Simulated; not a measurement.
# BaO: convergence and level of theory in optics

How far do the settings move the optical read-outs of BaO? The cell comes from an older database entry, whose edges can differ from later determinations, mostly by under a per cent.

Calculated with an electronic-structure code; DFT, PBE, plane-wave PAW, default files, scalar-relativistic, independent-particle optical response without local fields.

The database entry behind the starting cell differs from later determinations by our own check (about 0.7 % short), so it need not match the best structure at ambient conditions.

### Step 1. The starting structure

The structure is cubic, space group Fm-3m (No. 225). The conventional cell has a = 5.500 Å, b = 5.500 Å, c = 5.500 Å, α = 90.00°, β = 90.00°, γ = 90.00°. Nearest to Ba lie 6 O at 2.75 Å. Nearest to O lie 6 Ba at 2.75 Å. Farther neighbours and most contacts between anions are not listed.

### Step 2. Spectrum

The spectrum is a sum over vertical transitions between filled and empty bands at the fixed density, so many empty bands are needed.

Contents of input.yaml:

```yaml
crystal:
  lattice:
    - [0.0, 2.75, 2.75]
    - [2.75, 0.0, 2.75]
    - [2.75, 2.75, 0.0]
  atoms:
    - { symbol: Ba, position: [0.0, 0.0, 0.0] }
    - { symbol: O, position: [0.5, 0.5, 0.5] }
kpoints:
  mp_grid: { grid: [7, 7, 7] }
scf:
  occupations: { method: fixed }
hamiltonian:
  xc: pbe
  pseudopotentials: { kind: paw }
output:
  optics:
    e_range: [0, 22]
    de: 0.05
    sigma: 0.1
    nscf_kmesh: { grid: [12, 12, 12] }
    bands: { spectra_wanted_up_to: 22 }
```

Run with:

```sh
> dft run input.yaml --threads 4 --pin off --max-ram 8192MiB --backend cpu --events-out ev --progress --plain --runs-dir out
```

Numbers of over 12 decimals in the logs are rounded to 6 here.

The program printed:

```text
[...]
Crystal: 2 atoms, lattice volume = 41.594 Å³
Basis set: ecut = 420 eV, 869 PW (Γ)
Bands: 12, of which v1, the nominal top of the filled ones, is band 8 counted from 1 (7 counted from 0)
[...]
Space group: Fm-3m (ITA 225), of the structure as read, at distance tolerance 3.5e-5 Å
k-points: 20 of 343
[...]
preconditioner: auto → none  [insulator: Δε(μ)=2.089 eV  Ē_g=13.352 eV  n_scr=14 (ndim 8)  ℏωp=21.5 eV  f_vac=0.000  ε∞_Penn≈3.6]
[...]
SCF 1 converged in 10 iterations: F = -6519.530940 eV  dr2 = 2.66e-13
[...]
SCF converged after 10 iterations
Free energy (F): -6519.530940 eV
[...]
Fermi energy:    8.827352 eV
[...]
(head of the table of spectra)
# eps_inf(xx yy zz) = 4.400893 4.400893 4.400893
# eps_inf_bands = all
# eps_inf_summed_bands(xx yy zz) = 4.356434 4.356434 4.356434
# eps_inf_completed(xx yy zz) = 4.400893 4.400893 4.400893
# k_sum = mesh_cells
# eps2_relative_error = 0.0021
# eps_inf_relative_error = 0.0038
# f_sum_n_eff(xx yy zz) = 12.850272 12.850272 12.850272 of n_electrons = 16.000000
# f_sum_n_eff_momentum_only(xx yy zz) = 11.584430 11.584430 11.584430
# n_bands = 31
# n_bands_set_by = photon_energy
# valid_up_to_ev = 26.037447
# evaluated_top_ev = 55.850000
# all_electron_strengths = true
# band_completion = completed
# lanczos_steps = 8
# wanted_up_to_ev = 22.000000
# change_inside_cells = 0.0002 (estimated)
```

The job ended after 3.4 s (4 threads of Intel Xeon 6975P-C (Granite Rapids), shared host; peak memory 0.78 GiB; 12 s of CPU time).

This step gave:

```
electronic dielectric constant ε∞, mean over x, y and z (by symmetry where fewer were run)                                                          : 4.401
absorption onset, first axis (α over 10⁴ cm⁻¹, or the direct gap if that lies higher)                                                               : 2.239 eV
main peak of Im epsilon, first axis                                                                                                                 : 7.793 eV
centre of weight of the strongest loss peak in the window                                                                                           : 11.52 eV
photocurrent from vertical transitions in a film 500 nm thick on a perfect mirror (two passes), AM1.5G, no front reflection, all carriers collected : 10.21 mA/cm²
least direct gap on the mesh                                                                                                                        : 1.968 eV
bands summed                                                                                                                                        : 31
spectra valid up to                                                                                                                                 : 26.04 eV
program's estimate of the k-sum error in Im epsilon                                                                                                 : 0.21 %
electrons in the f-sum                                                                                                                              : 12.85
```

The Im ε, any direction has structure finer than the step of the table below, so its rows give means over 0.5 eV, whole bins alone (the curve runs from 0 to 22 eV). Peaks (eV: height): 6.50: 5.70, 7.80: 7.73, 10.50: 2.88, 14.65: 3.54, 18.45: 3.44, 21.20: 3.35.

Im ε, any direction against photon energy; means over each step:

photon energy (eV), Im ε, any direction and a bar:
```
      1.5       0.00 
      2.0       0.03 
      2.5       0.62 ###
      3.0       0.83 ####
      3.5       0.87 ####
      4.0       0.94 #####
      4.5       1.41 #######
      5.0       1.83 #########
      5.5       2.42 ############
      6.0       3.17 ###############
      6.5       5.16 #########################
      7.0       4.55 ######################
      7.5       6.00 #############################
      8.0       6.22 ##############################
      8.5       4.66 ######################
      9.0       4.02 ###################
      9.5       2.56 ############
     10.0       2.11 ##########
     10.5       2.64 #############
     11.0       1.77 #########
     11.5       0.99 #####
     12.0       0.57 ###
     12.5       0.14 #
     13.0       0.78 ####
     13.5       2.26 ###########
     14.0       2.68 #############
     14.5       3.18 ###############
     15.0       2.79 #############
     15.5       2.56 ############
     16.0       2.27 ###########
     16.5       2.79 #############
     17.0       2.49 ############
     17.5       2.38 ###########
     18.0       3.00 ##############
     18.5       3.28 ################
     19.0       2.25 ###########
     19.5       1.97 ##########
     20.0       1.52 #######
     20.5       1.76 #########
     21.0       2.52 ############
     21.5       2.14 ##########
```

### Step 3. Sum at the mesh points, 11×11×11

Without k·p interpolation the sum runs over the mesh points alone, as most programs do it; it is cheaper and noisier.

Changes to input.yaml since step 2:

```diff
@@ -20,3 +20,4 @@
     sigma: 0.1
-    nscf_kmesh: { grid: [12, 12, 12] }
+    nscf_kmesh: { grid: [11, 11, 11] }
+    kdotp_interpolation: "off"
     bands: { spectra_wanted_up_to: 22 }
```

The program printed:

```text
[...]
Crystal: 2 atoms, lattice volume = 41.594 Å³
Basis set: ecut = 420 eV, 869 PW (Γ)
Bands: 12, of which v1, the nominal top of the filled ones, is band 8 counted from 1 (7 counted from 0)
[...]
k-points: 20 of 343
[...]
SCF 1 converged in 10 iterations: F = -6519.530940 eV  dr2 = 2.66e-13
[...]
SCF converged after 10 iterations
Free energy (F): -6519.530940 eV
[...]
Fermi energy:    8.827352 eV
[...]
(head of the table of spectra)
# eps_inf(xx yy zz) = 4.401038 4.401038 4.401038
# eps_inf_bands = all
# eps_inf_summed_bands(xx yy zz) = 4.352169 4.352169 4.352169
# eps_inf_completed(xx yy zz) = 4.401038 4.401038 4.401038
# k_sum = mesh_points (output.optics.kdotp_interpolation: off)
# eps_inf_relative_error = 0.0058
# f_sum_n_eff(xx yy zz) = 12.716366 12.716366 12.716366 of n_electrons = 16.000000
# f_sum_n_eff_momentum_only(xx yy zz) = 11.486827 11.486827 11.486827
# n_bands = 30
# n_bands_set_by = photon_energy
# valid_up_to_ev = 24.166104
# evaluated_top_ev = 53.700000
# all_electron_strengths = true
# band_completion = completed
# lanczos_steps = 9
# wanted_up_to_ev = 22.000000
```

It took 1.6 s on 4 threads; peak memory 0.37 GiB.

Numbers from this step:

```
least direct gap on the mesh : 2.101 eV
bands summed                 : 30
spectra valid up to          : 24.17 eV
electrons in the f-sum       : 12.72
```

The sum runs over mesh points 0.18 Å⁻¹ apart with no interpolation, so peaks are partly noise of the mesh and static values carry its error.

The Im ε has structure finer than the step of the table below, so its rows give means over 1 eV, whole bins alone (the curve runs from 0 to 22 eV). Peaks (eV: height): base run 6.5: 5.70, 7.8: 7.73, 10.5: 2.88, 14.7: 3.54, 18.4: 3.44, 21.2: 3.35; sum at the mesh points, 11×11×11 6.0: 4.51, 6.7: 6.75, 7.5: 7.54, 8.0: 7.68, 8.4: 5.73, 16.4: 4.15, 18.4: 3.92.

The runs together. Im ε against photon energy; means over each step:

```
photon energy (eV)  base run  sum at the mesh points, 11×11×11
                 1         0                                 0
                 2     0.138                             0.100
                 3     0.814                             0.882
                 4      1.01                             0.883
                 5      1.87                              2.02
                 6      3.46                              3.36
                 7      5.01                              5.00
                 8      5.89                              5.94
                 9      3.88                              3.81
                10      2.30                              2.37
                11      1.81                              1.81
                12     0.549                             0.551
                13     0.840                             0.804
                14      2.78                              2.85
                15      2.95                              2.84
                16      2.41                              2.56
                17      2.52                              2.42
                18      2.97                              3.04
                19      2.39                              2.35
                20      1.62                              1.61
                21      2.43                              2.42
```

ε∞ stays at 4.40 and the least direct gap goes from 1.97 to 2.10 eV, in 48 % of the base run's time.

### Step 4. Norm-conserving files

The geometry of step 2 again, with the potentials and the cutoff changed.

Another family of potentials for the same physics.

This step: DFT, PBE, plane waves, norm-conserving files, scalar-relativistic, independent-particle optical response without local fields.

input.yaml, the sections that differ from step 3:

```yaml
hamiltonian:
  xc: pbe
  pseudopotentials: { kind: nc }
output:
  optics:
    e_range: [0, 22]
    de: 0.05
    sigma: 0.1
    nscf_kmesh: { grid: [12, 12, 12] }
    bands: { spectra_wanted_up_to: 22 }
# crystal, kpoints, scf: as in step 3
```

The cutoff isn't typed and follows the default for these files.

The program printed:

```text
[...]
Crystal: 2 atoms, lattice volume = 41.594 Å³
Basis set: ecut = 1240 eV, 4111 PW (Γ)
Bands: 12, of which v1, the nominal top of the filled ones, is band 8 counted from 1 (7 counted from 0)
[...]
k-points: 20 of 343
[...]
SCF 1 converged in 9 iterations: F = -1228.326660 eV  dr2 = 1.50e-8
[...]
SCF converged after 9 iterations
Free energy (F): -1228.326660 eV
[...]
Fermi energy:    8.890912 eV
[...]
(head of the table of spectra)
# eps_inf(xx yy zz) = 4.416392 4.416392 4.416392
# eps_inf_bands = all
# eps_inf_summed_bands(xx yy zz) = 4.372432 4.372432 4.372432
# eps_inf_completed(xx yy zz) = 4.416392 4.416392 4.416392
# k_sum = mesh_cells
# eps2_relative_error = 0.0020
# eps_inf_relative_error = 0.0038
# f_sum_n_eff(xx yy zz) = 13.096201 13.096201 13.096201 of n_electrons = 16.000000
# f_sum_n_eff_momentum_only(xx yy zz) = 12.189183 12.189183 12.189183
# n_bands = 31
# n_bands_set_by = photon_energy
# valid_up_to_ev = 26.089890
# evaluated_top_ev = 55.850000
# band_completion = completed
# lanczos_steps = 14
# wanted_up_to_ev = 22.000000
# change_inside_cells = 0.0002 (estimated)
```

Wall time 8.5 s (4 threads); peak memory 1 GiB; 32 s of CPU time.

Read-outs, printed or worked out from the files:

```
electronic dielectric constant ε∞, mean over x, y and z (by symmetry where fewer were run)                                                          : 4.416
absorption onset, first axis (α over 10⁴ cm⁻¹, or the direct gap if that lies higher)                                                               : 2.241 eV
main peak of Im epsilon, first axis                                                                                                                 : 7.796 eV
centre of weight of the strongest loss peak in the window                                                                                           : 11.49 eV
photocurrent from vertical transitions in a film 500 nm thick on a perfect mirror (two passes), AM1.5G, no front reflection, all carriers collected : 10.18 mA/cm²
least direct gap on the mesh                                                                                                                        : 1.970 eV
bands summed                                                                                                                                        : 31
spectra valid up to                                                                                                                                 : 26.09 eV
program's estimate of the k-sum error in Im epsilon                                                                                                 : 0.2 %
electrons in the f-sum                                                                                                                              : 13.10
```

The Im ε has structure finer than the step of the table below, so its rows give means over 0.5 eV, whole bins alone (the curve runs from 0 to 22 eV). Peaks (eV: height): base run 6.50: 5.70, 7.80: 7.73, 10.50: 2.88, 14.65: 3.54, 18.45: 3.44, 21.20: 3.35; norm-conserving files 6.50: 5.68, 7.80: 7.75, 10.50: 2.96, 14.65: 3.60, 18.50: 3.54, 21.15: 3.58.

The runs together. Table of Im ε by photon energy; means over each step:

```
photon energy (eV)  base run  norm-conserving files
               1.5         0                      0
               2.0    0.0269                 0.0264
               2.5     0.618                  0.610
               3.0     0.827                  0.817
               3.5     0.873                  0.862
               4.0     0.938                  0.927
               4.5      1.41                   1.40
               5.0      1.83                   1.82
               5.5      2.42                   2.41
               6.0      3.17                   3.16
               6.5      5.16                   5.14
               7.0      4.55                   4.54
               7.5      6.00                   5.99
               8.0      6.22                   6.26
               8.5      4.66                   4.70
               9.0      4.02                   4.07
               9.5      2.56                   2.58
              10.0      2.11                   2.15
              10.5      2.64                   2.68
              11.0      1.77                   1.73
              11.5     0.990                  0.926
              12.0     0.571                  0.492
              12.5     0.142                  0.136
              13.0     0.784                  0.790
              13.5      2.26                   2.32
              14.0      2.68                   2.69
              14.5      3.18                   3.23
              15.0      2.79                   2.84
              15.5      2.56                   2.61
              16.0      2.27                   2.30
              16.5      2.79                   2.85
              17.0      2.49                   2.55
              17.5      2.38                   2.43
              18.0      3.00                   3.08
              18.5      3.28                   3.39
              19.0      2.25                   2.34
              19.5      1.97                   2.06
              20.0      1.52                   1.50
              20.5      1.76                   1.88
              21.0      2.52                   2.70
              21.5      2.14                   2.17
```

ε∞ goes from 4.40 to 4.42, the least direct gap stays at 1.97 eV, the onset stays at 2.24 eV and the main peak hardly moves (7.793 to 7.796 eV), at 2.5 times the base run's time.

[end of part 1 of 2]

[Logs are printed without paths, hosts, clocks, repeated set-up lines and the standing remarks that a program may print on its own settings, such as how far it seeks lower states.]

[Hosts, paths, dates, database ids (printed as entryN), source tags and the programs' standing remarks are cut or masked in the printed files.]
